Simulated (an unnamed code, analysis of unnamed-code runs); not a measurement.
# Migration in GeP2O7 (P-1): V_O hop (2.5 Å), charge 0, part 3 of 4

Wanted: path and barrier of a jump of O in GeP2O7 (P-1) at charge 0. The case: V_O hop (2.5 Å), in a cell of 40 host atoms with 1 O taken out.

unnamed code; plane-wave PAW DFT, PBEsol; nudged elastic band between two relaxed defect structures.

So far: Starting point; Relaxation of the start point, charge 0; Relaxation of the end point, charge 0.

## (4) Nudged elastic band, charge 0

5 movable images are laid between the ends on a pair-potential path, which keeps atoms from colliding in the first guess. Each image feels the true force across the path and a spring force along it. The highest image is set to climb to the top of the path.

This step: plane-wave PAW DFT, PBEsol; nudged elastic band between two relaxed defect structures.

q0.neb/input.yaml

```yaml
crystal:
  lattice:
    - [2.89999901, 6.53140998, -0.0018195]
    - [-6.46768044, 6.52599553, -0.00755796]
    - [-0.38725102, -0.32745982, 7.77378949]
  atoms:
    - { symbol: Ge, position: [-0.00154352, 0.49909951, 0.497018] }
    - { symbol: Ge, position: [0.50268274, -0.0028105, 0.50862436] }
    - { symbol: Ge, position: [-0.00167305, -0.00098164, 0.00114781] }
    - { symbol: Ge, position: [0.49698503, 0.50981417, -0.00425793] }
    - { symbol: P, position: [0.0724154, 0.18052349, 0.31285671] }
    - { symbol: P, position: [0.5693999, 0.68250537, 0.31274065] }
    - { symbol: P, position: [0.42809244, 0.32183133, 0.68130451] }
    - { symbol: P, position: [0.93330825, 0.81174248, 0.69245428] }
    - { symbol: P, position: [0.16720487, 0.69228619, 0.23622752] }
    - { symbol: P, position: [0.66879669, 0.19153914, 0.23637898] }
    - { symbol: P, position: [0.34700513, 0.78869712, 0.78296034] }
    - { symbol: P, position: [0.82729225, 0.31328933, 0.75857315] }
    - { symbol: O, position: [0.06867033, 0.8667877, 0.19793893] }
    - { symbol: O, position: [0.57231236, 0.36510127, 0.18419123] }
    - { symbol: O, position: [0.91747863, 0.14164957, 0.81210845] }
    - { symbol: O, position: [0.2249988, 0.06776248, 0.4441489] }
    - { symbol: O, position: [0.72273961, 0.56351026, 0.43703332] }
    - { symbol: O, position: [0.27593488, 0.43205058, 0.54945309] }
    - { symbol: O, position: [0.78259663, 0.93002442, 0.56361325] }
    - { symbol: O, position: [0.36310619, 0.66616347, 0.36188455] }
    - { symbol: O, position: [0.86278621, 0.17020989, 0.363415] }
    - { symbol: O, position: [0.14932735, 0.80909727, 0.64769521] }
    - { symbol: O, position: [0.63519073, 0.33465947, 0.62912128] }
    - { symbol: O, position: [0.44948138, 0.15007392, 0.68051482] }
    - { symbol: O, position: [0.94093034, 0.64364626, 0.67378649] }
    - { symbol: O, position: [0.05198484, 0.35141381, 0.32448693] }
    - { symbol: O, position: [0.55279987, 0.85124273, 0.33313898] }
    - { symbol: O, position: [0.48331999, 0.84560828, 0.67348126] }
    - { symbol: O, position: [0.97930914, 0.3527081, 0.65849197] }
    - { symbol: O, position: [0.02251438, 0.64144811, 0.33345112] }
    - { symbol: O, position: [0.52603576, 0.14440697, 0.34138491] }
    - { symbol: O, position: [0.39490873, 0.38080338, 0.86515585] }
    - { symbol: O, position: [0.90305092, 0.85888345, 0.88052723] }
    - { symbol: O, position: [0.09624564, 0.13707824, 0.12359973] }
    - { symbol: O, position: [0.59295424, 0.64603449, 0.12052435] }
    - { symbol: O, position: [0.25554284, 0.9082735, 0.92418515] }
    - { symbol: O, position: [0.74974582, 0.42798063, 0.90414572] }
    - { symbol: O, position: [0.23683395, 0.59733762, 0.07482738] }
    - { symbol: O, position: [0.73913167, 0.08921241, 0.08105066] }
basis:
  ecutwfc: 420
  xc_grid: 2
hamiltonian:
  xc: pbesol
kpoints:
  mp_grid: { grid: [1, 1, 1] }
scf:
  occupations: { method: fixed }
  max_iter: 100
output:
  forces: true
neb:
  images: 5
  f_tol: 0.05
  climbing: true
  initial_path: idpp
  max_iterations: 45
  order_check: false
  final_atoms:
    - { symbol: Ge, position: [0.00050758, 0.50224921, 0.49956406] }
    - { symbol: Ge, position: [0.48806375, 0.00096881, 0.50955376] }
[... 1 atom line left out ...]
    - { symbol: Ge, position: [0.49862749, 0.50988799, -0.00552188] }
[... 1 atom line left out ...]
    - { symbol: P, position: [0.56606693, 0.68168558, 0.31972333] }
[... 4 atom lines left out ...]
    - { symbol: P, position: [0.33802544, 0.83411103, 0.74766201] }
[... 5 atom lines left out ...]
    - { symbol: O, position: [0.72141805, 0.57997242, 0.4558644] }
[... 2 atom lines left out ...]
    - { symbol: O, position: [0.36500412, 0.656371, 0.36798933] }
[... 1 atom line left out ...]
    - { symbol: O, position: [0.13000006, 0.84736586, 0.62757587] }
[... 2 atom lines left out ...]
    - { symbol: O, position: [0.97713281, 0.64010202, 0.67920348] }
[... 2 atom lines left out ...]
    - { symbol: O, position: [0.44409599, 0.6591823, 0.80440688] }
[... 6 atom lines left out ...]
    - { symbol: O, position: [0.60054563, 0.6372508, 0.13205375] }
    - { symbol: O, position: [0.26014979, 0.9310137, 0.90923631] }
    - { symbol: O, position: [0.75586626, 0.41654781, 0.9165203] }
[... 1 atom line left out ...]
    - { symbol: O, position: [0.74446922, 0.08235561, 0.08338022] }
```

Run with:

```sh
$ dft run input.yaml --threads 4 --pin off --max-ram 7536MiB --backend cpu --events-out ev --progress --plain --runs-dir out
```

Numbers of over 12 decimals in the logs are rounded to 6 here.

What it wrote:

```text
[...]
Warning: neb: disabling space-group detection — the band's intermediate images generally break the endpoint symmetry, so no spatial operation reduces the k-mesh or symmetrises the density, except that a semilocal band can use its path's symmetry ahead of [...]
[...]
parallel-image band execution: 2 concurrent image workers
NEB image 0
Crystal: 39 atoms, lattice volume = 475.514 Å³
Basis set: ecut = 420 eV, 9261 PW (Γ), exchange–correlation on 96×128×108 points (8 copies of the dense FFT grid, shifted against one another)
Bands: 168, of which v1, the nominal top of the filled ones, is band 129 counted from 1 (128 counted from 0)
Symmetry: 1 space group operations
k-points: 1
[...]
SCF iter   1: F=—  HF=-38087.229332 eV  |F-HF|=—  |Δ(HF+E_count)|=         —  Δρ=1.24e-2  dr2=5.46e-1  ethr=1.77e-3  ⟨swp⟩=6.0  Hψ=608  notcnv=0  defer=36
[...]
SCF iter   9: F=-38087.070705 eV  HF=-38087.070705 eV  |F-HF|=5.38e-10  |Δ(HF+E_count)|=   2.95e-7  Δρ=4.62e-6  dr2=9.90e-8  ethr=3.88e-11  ⟨swp⟩=6.0  Hψ=592  notcnv=0
SCF 1 converged in 9 iterations: F = -38087.070705 eV  dr2 = 9.90e-8
[...]
NSCF: frozen V_eff on 1 k-points
NEB image 6
SCF iter   1: F=—  HF=-38087.267802 eV  |F-HF|=—  |Δ(HF+E_count)|=         —  Δρ=1.26e-2  dr2=5.82e-1  ethr=1.77e-3  ⟨swp⟩=6.0  Hψ=612  notcnv=0  defer=36
[...]
SCF iter   9: F=-38087.100435 eV  HF=-38087.100435 eV  |F-HF|=7.08e-9  |Δ(HF+E_count)|=   3.29e-7  Δρ=4.16e-6  dr2=8.47e-8  ethr=3.88e-11  ⟨swp⟩=5.0  Hψ=584  notcnv=0
SCF 2 converged in 9 iterations: F = -38087.100435 eV  dr2 = 8.47e-8
[...]
NEB end point (image 0): max|allowed force component| = 1.482e-2 eV/Å (the criterion of neb.relax_end_points is 1.000e-2)
NEB end point (image 6): max|allowed force component| = 1.887e-2 eV/Å (the criterion of neb.relax_end_points is 1.000e-2)
NEB image 1
SCF iter   1: F=—  HF=-38086.575084 eV  |F-HF|=—  |Δ(HF+E_count)|=         —  Δρ=1.28e-2  dr2=6.21e-1  ethr=1.77e-3  ⟨swp⟩=5.0  Hψ=606  notcnv=0  defer=37
[...]
SCF iter  10: F=-38086.396468 eV  HF=-38086.396468 eV  |F-HF|=1.86e-8  |Δ(HF+E_count)|=   9.11e-8  Δρ=1.76e-6  dr2=1.63e-8  ethr=3.88e-11  ⟨swp⟩=5.0  Hψ=522  notcnv=0
SCF 3 converged in 10 iterations: F = -38086.396468 eV  dr2 = 1.63e-8
NEB image 2
SCF iter   1: F=—  HF=-38085.063165 eV  |F-HF|=—  |Δ(HF+E_count)|=         —  Δρ=1.40e-2  dr2=8.87e-1  ethr=1.77e-3  ⟨swp⟩=6.0  Hψ=613  notcnv=0  defer=37
[...]
SCF iter  10: F=-38084.800101 eV  HF=-38084.800101 eV  |F-HF|=3.82e-8  |Δ(HF+E_count)|=   2.73e-7  Δρ=3.03e-6  dr2=4.83e-8  ethr=3.88e-11  ⟨swp⟩=5.0  Hψ=537  notcnv=0
SCF 4 converged in 10 iterations: F = -38084.800101 eV  dr2 = 4.83e-8
NEB image 3
SCF iter   1: F=—  HF=-38083.922379 eV  |F-HF|=—  |Δ(HF+E_count)|=         —  Δρ=1.56e-2  dr2=1.31e0  ethr=1.77e-3  ⟨swp⟩=6.0  Hψ=613  notcnv=0  defer=37
[...]
SCF iter  11: F=-38083.545525 eV  HF=-38083.545525 eV  |F-HF|=7.63e-9  |Δ(HF+E_count)|=   9.25e-8  Δρ=3.00e-6  dr2=4.09e-8  ethr=3.88e-11  ⟨swp⟩=5.0  Hψ=528  notcnv=0
SCF 5 converged in 11 iterations: F = -38083.545525 eV  dr2 = 4.09e-8
NEB image 4
SCF iter   1: F=—  HF=-38085.333275 eV  |F-HF|=—  |Δ(HF+E_count)|=         —  Δρ=1.37e-2  dr2=8.31e-1  ethr=1.77e-3  ⟨swp⟩=5.0  Hψ=612  notcnv=0  defer=37
[...]
SCF iter  10: F=-38085.089511 eV  HF=-38085.089511 eV  |F-HF|=3.02e-8  |Δ(HF+E_count)|=   1.46e-7  Δρ=2.44e-6  dr2=3.30e-8  ethr=3.88e-11  ⟨swp⟩=5.0  Hψ=518  notcnv=0
SCF 6 converged in 10 iterations: F = -38085.089511 eV  dr2 = 3.30e-8
NEB image 5
SCF iter   1: F=—  HF=-38086.771146 eV  |F-HF|=—  |Δ(HF+E_count)|=         —  Δρ=1.28e-2  dr2=6.08e-1  ethr=1.77e-3  ⟨swp⟩=6.0  Hψ=612  notcnv=0  defer=36
[...]
SCF iter   9: F=-38086.596303 eV  HF=-38086.596303 eV  |F-HF|=4.75e-8  |Δ(HF+E_count)|=   3.00e-7  Δρ=4.23e-6  dr2=9.24e-8  ethr=3.88e-11  ⟨swp⟩=5.0  Hψ=650  notcnv=0
SCF 7 converged in 9 iterations: F = -38086.596303 eV  dr2 = 9.24e-8
NEB iter   1: max|band force component| = 3.660e0 eV/Å  barrier→ = 3.5252 eV  barrier← = 3.5549 eV  Δτ_max = 0.1363 Å  (68 SCF iters)
NEB image 1
[...]
iter 1 solved again at ethr=2.37e-5 eV; its pass at ethr=3.10e-3 eV (dr2=6.11e-2 eV) is discarded
[...]
SCF iter   9: F=-38086.587151 eV  HF=-38086.587151 eV  |F-HF|=1.63e-8  |Δ(HF+E_count)|=   1.70e-8  Δρ=1.47e-6  dr2=1.08e-8  ethr=3.88e-11  ⟨swp⟩=5.0  Hψ=541  notcnv=0
SCF 8 converged in 9 iterations: F = -38086.587151 eV  dr2 = 1.08e-8
NEB image 2
[...]
SCF iter   9: F=-38085.234867 eV  HF=-38085.234867 eV  |F-HF|=2.83e-8  |Δ(HF+E_count)|=   1.54e-7  Δρ=3.21e-6  dr2=4.56e-8  ethr=3.88e-11  ⟨swp⟩=6.0  Hψ=595  notcnv=0
SCF 9 converged in 9 iterations: F = -38085.234867 eV  dr2 = 4.56e-8
NEB image 3
[...]
SCF iter   9: F=-38084.009577 eV  HF=-38084.009577 eV  |F-HF|=3.01e-8  |Δ(HF+E_count)|=   9.55e-8  Δρ=3.11e-6  dr2=4.94e-8  ethr=3.88e-11  ⟨swp⟩=4.0  Hψ=644  notcnv=0
SCF 10 converged in 9 iterations: F = -38084.009577 eV  dr2 = 4.94e-8
NEB image 4
[...]
SCF iter   9: F=-38085.779181 eV  HF=-38085.779181 eV  |F-HF|=2.56e-8  |Δ(HF+E_count)|=   2.68e-7  Δρ=3.20e-6  dr2=5.02e-8  ethr=3.88e-11  ⟨swp⟩=6.0  Hψ=583  notcnv=0
SCF 11 converged in 9 iterations: F = -38085.779181 eV  dr2 = 5.02e-8
NEB image 5
[...]
SCF iter   8: F=-38086.780920 eV  HF=-38086.780920 eV  |F-HF|=5.82e-11  |Δ(HF+E_count)|=   5.34e-7  Δρ=3.76e-6  dr2=6.53e-8  ethr=3.88e-11  ⟨swp⟩=6.0  Hψ=593  notcnv=0
SCF 12 converged in 8 iterations: F = -38086.780920 eV  dr2 = 6.53e-8
NEB iter   2: max|band force component| = 1.836e0 eV/Å  barrier→ = 3.0611 eV  barrier← = 3.0909 eV  Δτ_max = 0.1941 Å  (44 SCF iters)
NEB image 1
[...]
SCF iter   9: F=-38086.735640 eV  HF=-38086.735640 eV  |F-HF|=9.59e-9  |Δ(HF+E_count)|=   3.15e-8  Δρ=1.48e-6  dr2=1.06e-8  ethr=3.88e-11  ⟨swp⟩=5.0  Hψ=511  notcnv=0
SCF 13 converged in 9 iterations: F = -38086.735640 eV  dr2 = 1.06e-8
NEB image 2
[...]
SCF iter   9: F=-38085.271521 eV  HF=-38085.271521 eV  |F-HF|=4.49e-8  |Δ(HF+E_count)|=   1.68e-7  Δρ=2.85e-6  dr2=4.01e-8  ethr=3.88e-11  ⟨swp⟩=4.0  Hψ=608  notcnv=0
SCF 14 converged in 9 iterations: F = -38085.271521 eV  dr2 = 4.01e-8
NEB image 3
[...]
SCF iter  10: F=-38084.497011 eV  HF=-38084.497011 eV  |F-HF|=3.74e-8  |Δ(HF+E_count)|=   2.51e-7  Δρ=3.78e-6  dr2=6.96e-8  ethr=3.88e-11  ⟨swp⟩=6.0  Hψ=554  notcnv=0
[...]
NEB iter   9: max|band force component| = 3.177e-1 eV/Å  barrier→ = 2.7653 eV  barrier← = 2.7951 eV  CI = image 3  Δτ_max = 0.0425 Å  (39 SCF iters)
NEB iter  10: max|band force component| = 2.245e-1 eV/Å  barrier→ = 2.7496 eV  barrier← = 2.7793 eV  CI = image 3  Δτ_max = 0.0212 Å  (38 SCF iters)
NEB iter  11: max|band force component| = 1.994e-1 eV/Å  barrier→ = 2.7429 eV  barrier← = 2.7727 eV  CI = image 3  Δτ_max = 0.0261 Å  (36 SCF iters)
NEB iter  12: max|band force component| = 1.598e-1 eV/Å  barrier→ = 2.7280 eV  barrier← = 2.7577 eV  CI = image 3  Δτ_max = 0.0284 Å  (37 SCF iters)
NEB iter  13: max|band force component| = 1.379e-1 eV/Å  barrier→ = 2.7146 eV  barrier← = 2.7443 eV  CI = image 3  Δτ_max = 0.0302 Å  (39 SCF iters)
NEB iter  14: max|band force component| = 1.189e-1 eV/Å  barrier→ = 2.7047 eV  barrier← = 2.7345 eV  CI = image 3  Δτ_max = 0.0253 Å  (38 SCF iters)
NEB iter  15: max|band force component| = 8.048e-2 eV/Å  barrier→ = 2.6986 eV  barrier← = 2.7284 eV  CI = image 3  Δτ_max = 0.0258 Å  (38 SCF iters)
NEB iter  16: max|band force component| = 6.435e-2 eV/Å  barrier→ = 2.6964 eV  barrier← = 2.7261 eV  CI = image 3  Δτ_max = 0.0139 Å  (38 SCF iters)
NEB iter  17: max|band force component| = 5.344e-2 eV/Å  barrier→ = 2.6947 eV  barrier← = 2.7244 eV  CI = image 3  Δτ_max = 0.0079 Å  (36 SCF iters)
NEB image 1
[...]
SCF iter   6: F=-38086.742661 eV  HF=-38086.742661 eV  |F-HF|=1.47e-8  |Δ(HF+E_count)|=   3.37e-8  Δρ=2.38e-6  dr2=2.58e-8  ethr=3.88e-11  ⟨swp⟩=5.0  Hψ=549  notcnv=0
SCF 88 converged in 6 iterations: F = -38086.742661 eV  dr2 = 2.58e-8
NEB image 2
[...]
SCF iter   6: F=-38085.613980 eV  HF=-38085.613980 eV  |F-HF|=2.61e-8  |Δ(HF+E_count)|=   3.44e-8  Δρ=4.06e-6  dr2=8.00e-8  ethr=3.88e-11  ⟨swp⟩=4.0  Hψ=656  notcnv=0
SCF 89 converged in 6 iterations: F = -38085.613980 eV  dr2 = 8.00e-8
NEB image 3
[...]
SCF iter   7: F=-38084.376861 eV  HF=-38084.376861 eV  |F-HF|=5.24e-9  |Δ(HF+E_count)|=   4.32e-8  Δρ=2.37e-6  dr2=2.86e-8  ethr=3.88e-11  ⟨swp⟩=5.0  Hψ=535  notcnv=0
SCF 90 converged in 7 iterations: F = -38084.376861 eV  dr2 = 2.86e-8
NEB image 4
[...]
SCF iter   6: F=-38085.989725 eV  HF=-38085.989725 eV  |F-HF|=1.34e-8  |Δ(HF+E_count)|=   7.62e-9  Δρ=4.55e-6  dr2=9.58e-8  ethr=3.88e-11  ⟨swp⟩=4.0  Hψ=667  notcnv=0
SCF 91 converged in 6 iterations: F = -38085.989725 eV  dr2 = 9.58e-8
NEB image 5
[...]
SCF iter   6: F=-38086.862093 eV  HF=-38086.862093 eV  |F-HF|=1.55e-8  |Δ(HF+E_count)|=   2.13e-9  Δρ=2.61e-6  dr2=2.82e-8  ethr=3.88e-11  ⟨swp⟩=6.0  Hψ=542  notcnv=0
SCF 92 converged in 6 iterations: F = -38086.862093 eV  dr2 = 2.82e-8
NEB image 1
[...]
NEB image 2
[...]
NEB image 4
[...]
NEB image 5
[...]
NEB image 3
[...]
the band table was solved once a step of the walk had ended and its energy, with any forces and stress, was formed, with the checks that follow a solve (891 applications of the Hamiltonian). They found nothing against the state; [...]
NEB iter  18: max|band force component| = 2.366e-2 eV/Å  barrier→ = 2.6938 eV  barrier← = 2.7236 eV  CI = image 3  Δτ_max = 0.0000 Å  (31 SCF iters)
SCF converged after 7 iterations
Free energy (F): -38084.376861 eV
[...]
Internal energy: -38084.376861 eV  (E = F + TS)
E sigma→0 (E₀):  -38084.376861 eV
Fermi energy:    5.487413 eV
[...]
--- Forces (eV/Å), atoms counted from 1 ---
  atom   1  Ge    -0.00056336     0.00109181     0.00026952
  atom   2  Ge     0.00348125     0.00131074    -0.00809259
  [... 1 atom left out ...]
  atom   4  Ge    -0.00307540     0.01199826    -0.00727298
  [... 6 atoms left out ...]
  atom  11  P      0.00051752     0.00207217    -0.00464102
  [... 5 atoms left out ...]
  atom  17  O     -0.00371839     0.00226333     0.00254168
  [... 2 atoms left out ...]
  atom  20  O     -0.00246794     0.00151500     0.00422070
  [... 1 atom left out ...]
  atom  22  O     -0.00957384    -0.00044597     0.00258114
  [... 5 atoms left out ...]
  atom  28  O     -0.00136037     0.00434333     0.00348509
  [... 6 atoms left out ...]
  atom  35  O     -0.00043564     0.00595277     0.00682823
  atom  36  O     -0.00615181    -0.00163110    -0.00049212
  atom  37  O      0.00679085     0.00153404     0.00199878
  [... 2 atoms left out ...]
  max |Σ_I F_I| component: 1.03e-4 eV/Å
--- Band table (eV) ---
[...]
this run last wrote the band of iteration 18 to <dir>
--- NEB band (7 images, 18 band iterations, 744 SCF iterations) ---
  forward barrier  = 2.693845 eV
  backward barrier = 2.723574 eV
  climbing image's point = of an order that was not read
  energies are F+E_penalty+E_count in eV, relative to image 0
  image     s (Å)  Δ vs image 0  max|band force component| (eV/Å)
      0    0.0000      0.000000                                 —
      1    0.5010      0.328044                          1.725e-2
      2    1.0022      1.456725                          2.066e-2
  *   3    1.5035      2.693845                          2.366e-2
      4    2.1262      1.080981                          1.731e-2
      5    2.7488      0.208613                          1.772e-2
      6    3.3712     -0.029730                                 —
  climbing-image geometry (image 3):
  cell:  # Å, volume = 475.5142 Å³
    - [2.89999901, 6.53140998, -0.0018195]
    - [-6.46768044, 6.52599553, -0.00755796]
    - [-0.38725102, -0.32745982, 7.77378949]
  atoms:
    - { symbol: Ge, position: [-0.001928, 0.500678, 0.493935] }
    - { symbol: Ge, position: [0.496001, -0.009367, 0.516746] }
    - { symbol: Ge, position: [-0.015341, 0.007684, 0.002568] }
    - { symbol: Ge, position: [0.502721, 0.493671, 0.011857] }
    - { symbol: P, position: [0.058518, 0.186125, 0.310253] }
    - { symbol: P, position: [0.572874, 0.681916, 0.307885] }
    - { symbol: P, position: [0.421022, 0.328582, 0.681183] }
    - { symbol: P, position: [0.940106, 0.812498, 0.691120] }
    - { symbol: P, position: [0.165842, 0.697944, 0.234446] }
    - { symbol: P, position: [0.655835, 0.186980, 0.241215] }
    - { symbol: P, position: [0.340729, 0.806713, 0.786805] }
    - { symbol: P, position: [0.826424, 0.310574, 0.758932] }
    - { symbol: O, position: [0.067294, 0.873309, 0.196067] }
    - { symbol: O, position: [0.543975, 0.361137, 0.193282] }
    - { symbol: O, position: [0.920346, 0.135466, 0.803562] }
    - { symbol: O, position: [0.205954, 0.071892, 0.438521] }
    - { symbol: O, position: [0.723002, 0.565282, 0.437370] }
    - { symbol: O, position: [0.275342, 0.431869, 0.539786] }
    - { symbol: O, position: [0.802875, 0.927938, 0.560244] }
    - { symbol: O, position: [0.363084, 0.670400, 0.358597] }
    - { symbol: O, position: [0.847331, 0.178012, 0.360155] }
    - { symbol: O, position: [0.168180, 0.808945, 0.651298] }
    - { symbol: O, position: [0.631992, 0.337484, 0.631836] }
    - { symbol: O, position: [0.437565, 0.160548, 0.696286] }
    - { symbol: O, position: [0.959712, 0.642714, 0.673778] }
    - { symbol: O, position: [0.040987, 0.356646, 0.319984] }
    - { symbol: O, position: [0.560045, 0.848427, 0.318689] }
    - { symbol: O, position: [0.550330, 0.729051, 0.745530] }
    - { symbol: O, position: [0.973601, 0.358258, 0.661978] }
    - { symbol: O, position: [0.022042, 0.645705, 0.330862] }
    - { symbol: O, position: [0.520044, 0.137653, 0.348447] }
    - { symbol: O, position: [0.376686, 0.405887, 0.857100] }
    - { symbol: O, position: [0.915631, 0.856586, 0.880929] }
    - { symbol: O, position: [0.078246, 0.146977, 0.118172] }
    - { symbol: O, position: [0.598447, 0.635144, 0.117262] }
    - { symbol: O, position: [0.262929, 0.918997, 0.928965] }
    - { symbol: O, position: [0.753701, 0.408650, 0.917658] }
    - { symbol: O, position: [0.235610, 0.607532, 0.070585] }
    - { symbol: O, position: [0.725256, 0.092362, 0.079440] }
```

The job ended after 79 s (4 threads of AMD EPYC 9R45, shared host; peak memory 1.1 GiB).

Images along the path:

```
image  path (Å)  energy (eV)      O28: x, y, z (Å)
    0     0.000       0.0000  -4.328, 8.455, 5.228
    1     0.501       0.3280  -4.034, 8.417, 5.367
    2     1.002       1.4567  -3.668, 8.272, 5.589
    3     1.504       2.6938  -3.408, 8.108, 5.789
    4     2.126       1.0810  -3.260, 7.789, 5.998
    5     2.749       0.2086  -3.219, 7.318, 6.207
    6     3.371      -0.0297  -3.287, 6.939, 6.247
```

This step gave:

| Item | Value |
| --- | --- |
| free energy | -38084.3769 eV |
| barrier forward | 2.694 eV |
| barrier backward | 2.724 eV |
| end less start | -0.02973 eV |
| hop length | 2.102 Å |

Track of the atom that was set to move:

```
image   x (Å)  y (Å)  z (Å)  nearest neighbour  distance (Å)
    0  -4.328  8.455  5.228                  P         1.554
    1  -4.034  8.417  5.367                  P         1.545
    2  -3.668  8.272  5.589                  P         1.501
    3  -3.408  8.108  5.789                  P         1.462
    4   -3.26  7.789  5.998                  P         1.484
    5  -3.219  7.318  6.207                  P         1.535
    6  -3.287  6.939  6.247                  P         1.556
```

The band met its tolerance of 0.05 eV/Å after 18 iterations, with image 3 on top (the start counts as 0). O28, which moves farthest between the ends, has 1 P at 1.55 Å nearest at the start and 1 P at 1.46 Å at the top.

(Continued in part 4 of 4.)

[Logs are printed without paths, hosts, clocks, repeated set-up lines and the standing remarks that a program may print on its own settings, such as how far it seeks lower states.]

[Hosts, paths, dates, database ids (printed as entryN), source tags and the programs' standing remarks are cut or masked in the printed files.]
